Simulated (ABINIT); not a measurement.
# How the form of the self-energy moves the gap of Al2O3 (R-3), part 3 of 3

Aim: compare treatments of exchange, screening and correlation for the gap of Al2O3 (R-3).

ABINIT 10.8.3; LDA and many-body steps on it, plane waves. Known limits of the many-body steps: not at the basis limit; coarse k mesh.

So far. Step 10 (One-shot Hartree-Fock): Against G0W0 in ABINIT (2×2×2 mesh, 91 bands, screening to 122.5 eV, Godby-Needs plasmon pole), the gap moves by +7.861 eV. Step 12 (G0W0, contour deformation): Against G0W0 in ABINIT (2×2×2 mesh, 91 bands, screening to 122.5 eV, Godby-Needs plasmon pole), the gap moves by +0.016 eV.

## 13. Screening, 2×2×2 mesh, 91 bands, screening to 122.5 eV

This step: RPA screening on LDA, plane waves, norm-conserving pseudopotentials.

run.abi

```
acell 3*1.0 Angstrom
rprim 
  2.398800013908 1.384947833785 4.462708699993
  -2.398800013908 1.384947833785 4.462708699993
  0.000000000000 -2.769895667501 4.462708700014
ntypat 2
znucl 13 8
natom 10
typat 1 1 1 1 2 2 2 2 2 2
xred 
  0.000000000000 0.000000000000 0.000000000000
  0.500000000000 0.500000000000 0.500000000000
  0.693198150000 0.693198150000 0.693198150000
  0.306801850000 0.306801850000 0.306801850000
  0.396037710000 0.107972520000 0.720361470000
  0.892027480000 0.279638530000 0.603962290000
  0.279638530000 0.603962290000 0.892027480000
  0.720361470000 0.396037710000 0.107972520000
  0.107972520000 0.720361470000 0.396037710000
  0.603962290000 0.892027480000 0.279638530000
pp_dirpath "pseudos"
pseudos "Al.upf, O.upf"
ecut 36
ngkpt 2 2 2
nshiftk 1
shiftk 0 0 0
kptopt 1
chksymbreak 0
istwfk *1
occopt 1
irdwfk 1
optdriver 3
nband 91
ecuteps 4.5
inclvkb 2
awtr 1
symchi 1
gwcalctyp 1
nfreqre 0
nfreqim 16
indata_prefix "in"
outdata_prefix "out"
tmpdata_prefix "tmp"
```

Started as:

```console
$ OMP_NUM_THREADS=1 mpirun -n 4 abinit run.abi > log
```

Numbers of over 12 decimals in the logs are rounded to 6 here.

The log of the run:

```text
.Version 10.8.3 of ABINIT. v10.8.2 released Aug 2026.

 Symmetries : space group R-3 (#148); Bravais hR (rhombohedral)
[... echo of the input left out ...]
== DATASET  1 ==================================================================
-   mpi_nproc: 4, omp_nthreads: 1 (-1 if OMP is not activated)

--- !DatasetInfo
iteration_state: {dtset: 1, }
dimensions: {natom: 10, nkpt: 4, mband: 91, nsppol: 1, nspinor: 1, nspden: 1, mpw: 6226, }
cutoff_energies: {ecut:  36.0, pawecutdg:  -1.0, }
[...]
No. of calculated frequencies >  15, stop printing
 For q-point:  0.000010 0.000020 0.000030
  dielectric constant =   3.0260
  dielectric constant without local fields =   3.2646

  Average fulfillment of the sum rule on Im[epsilon] for q-point    1 :     43.42  [%]
[... wings left out ...]
  q-point number  2        q = ( 0.500000, 0.000000, 0.000000) [r.l.u.]
--------------------------------------------------------------------------------
[... chi0 elements left out ...]
  [... further frequencies ...]

 No. of calculated frequencies >  15, stop printing
  Average fulfillment of the sum rule on Im[epsilon] for q-point    2 :     51.18  [%]

 [... 2 further q-points ...]
```

Elapsed: 67 s, on 4 MPI ranks of Arm Neoverse N1, shared host; peak memory 1.3 GiB; 4.5 min of CPU time.

Numbers from this step:

```yaml
eps_infinity_with_local_fields_on_this_mesh_along_the_program_s_q_direction: 3.026
the_same_without_local_fields: 3.265
plasma_frequency: 27.28 eV
plane_waves_in_the_screening_matrix: 285
```

## 14. G0W0, analytic continuation

This step: G0W0 on LDA, plane waves, norm-conserving pseudopotentials.

Edit run.abi of step 13 so:

```diff
@@ -31,11 +31,16 @@
 irdwfk 1
-optdriver 3
+optdriver 4
 nband 91
+gwcalctyp 1
+ecutsigx 36
+symsigma 1
+nkptgw 1
+kptgw 
+  0.0000000000 0.0000000000 0.0000000000
+bdgw 
+  23 26
 ecuteps 4.5
-inclvkb 2
-awtr 1
-symchi 1
-gwcalctyp 1
-nfreqre 0
-nfreqim 16
+irdscr 1
+nomegasi 12
+omegasimax 25 eV
 indata_prefix "in"
```

The log of the run:

```text
.Version 10.8.3 of ABINIT. v10.8.2 released Aug 2026.

 Symmetries : space group R-3 (#148); Bravais hR (rhombohedral)
[... echo of the input left out ...]
== DATASET  1 ==================================================================
-   mpi_nproc: 4, omp_nthreads: 1 (-1 if OMP is not activated)

--- !DatasetInfo
iteration_state: {dtset: 1, }
dimensions: {natom: 10, nkpt: 4, mband: 91, nsppol: 1, nspinor: 1, nspden: 1, mpw: 6226, }
cutoff_energies: {ecut:  36.0, pawecutdg:  -1.0, }
[...]
24  -3.022 -20.034 -25.114   4.397   0.807  -0.239 -20.582  -0.548  -3.571
[...]
26   5.869 -11.983  -6.257  -3.301   0.860  -0.162  -9.915   2.067   7.937
       26   0.000   0.000   0.000  -0.008  -0.002  -0.003  -0.014  -0.014  -0.014

== END DATASET(S) ==============================================================
================================================================================

 -outvars: echo values of variables after computation  --------
           etotal      0.0000000000E+00
            nband          91
             nkpt           4
          spgroup         148
 [... the other variables as echoed above ...]

 Calculation completed.
```

Wall time 7.2 s (4 MPI ranks); peak memory 0.84 GiB.

Numbers from this step:

| Property | Result |
| --- | --- |
| G0W0 gap on the points computed | 8.421 eV |
| starting gap on the mesh | 6.045 eV |
| k of the valence top | 0, 0, 0 |
| k of the conduction bottom | 0, 0, 0 |
| least direct G0W0 gap on the computed points | 8.421 eV |

Against G0W0 in ABINIT (2×2×2 mesh, 91 bands, screening to 122.5 eV, Godby-Needs plasmon pole), the gap moves by −0.055 eV.

## 15. The runs together

Times are wall times on 4 MPI ranks of Arm Neoverse N1, shared host, good to a factor of about two. A run's time includes the screening step that it read.

```tsv
run	mesh	bands	screening cutoff (eV)	DFT gap (eV)	gap on the mesh (eV)	direct (eV)	ε∞ used	time
G0W0, Godby-Needs plasmon pole	2×2×2	91	122.5	6.045	8.476	8.476	3.03	49 s
G0W0, Hybertsen-Louie plasmon pole	2×2×2	91	122.5	6.045	8.625	8.625	3.03	49 s
G0W0, von der Linden-Horsch plasmon pole	2×2×2	91	122.5	6.045	8.555	8.555	3.03	48 s
G0W0, Engel-Farid plasmon pole	2×2×2	91	122.5	6.045	8.454	8.454	3.03	48 s
one-shot SEX	2×2×2	91	122.5	6.045	7.607	7.607	3.03	46 s
one-shot COHSEX	2×2×2	91	122.5	6.045	9.802	9.802	3.03	46 s
one-shot Hartree-Fock	2×2×2	-	-	6.045	16.337	16.337	-	3.9 s
G0W0, contour deformation	2×2×2	91	122.5	6.045	8.492	8.492	3.04	55 s
G0W0, analytic continuation	2×2×2	91	122.5	6.045	8.421	8.421	3.03	75 s
```

## 16. What came out

```
G0W0, Godby-Needs plasmon pole           : 8.476 eV
G0W0, Hybertsen-Louie plasmon pole       : 8.625 eV
G0W0, von der Linden-Horsch plasmon pole : 8.555 eV
G0W0, Engel-Farid plasmon pole           : 8.454 eV
one-shot SEX                             : 7.607 eV
one-shot COHSEX                          : 9.802 eV
one-shot Hartree-Fock                    : 16.337 eV
G0W0, contour deformation                : 8.492 eV
G0W0, analytic continuation              : 8.421 eV
known limits                             : not at the basis limit; coarse k mesh
```

In words: G0W0, Hybertsen-Louie plasmon pole: +0.149 eV against G0W0, Godby-Needs plasmon pole. G0W0, von der Linden-Horsch plasmon pole: +0.079 eV against G0W0, Godby-Needs plasmon pole. G0W0, Engel-Farid plasmon pole: −0.022 eV against G0W0, Godby-Needs plasmon pole. One-shot SEX: −0.869 eV against G0W0, Godby-Needs plasmon pole. One-shot COHSEX: +1.326 eV against G0W0, Godby-Needs plasmon pole. One-shot Hartree-Fock: +7.861 eV against G0W0, Godby-Needs plasmon pole. G0W0, contour deformation: +0.016 eV against G0W0, Godby-Needs plasmon pole. G0W0, analytic continuation: −0.055 eV against G0W0, Godby-Needs plasmon pole. Bare exchange alone opens the gap to 16.34 eV; against G0W0, correlation takes back 7.86 eV. Static COHSEX lies above G0W0: it lacks the factor Z and overstates the Coulomb hole of the filled states. Bands and cutoff are finite, so the gap is not at the basis limit. The miss can reach some tenths of an eV and take either sign; the mesh is an error of its own. In the G0W0 runs levels were corrected at 1 k point alone, so a gap called «on the mesh» is the least over those, and an edge elsewhere would be missed. The 2×2×2 mesh is coarse for this cell, which bears on the long-range parts of exchange and screening.

[Paths, hosts, dates, memory and timing lines, banners, echoed tables and standing remarks are left out of the program output.]

[Logs are printed without paths, hosts, clocks, repeated set-up lines and the standing remarks that a program may print on its own settings, such as how far it seeks lower states.]

[Runs of the session that timed out or met a known fault of the program may be left out.]

[Hosts, paths, dates, database ids (printed as entryN), source tags and the programs' standing remarks are cut or masked in the printed files.]

[G0W0 gaps are taken among the corrected bands and points alone; a level outside them can change the order at an edge.]

[Where the unnamed code stands beside ABINIT at settings called matched, ABINIT's density can come from a denser mesh and the files from another edition; pairs whose starting gaps differed by over 0.03 eV were left out, so agreement reads better than it is.]
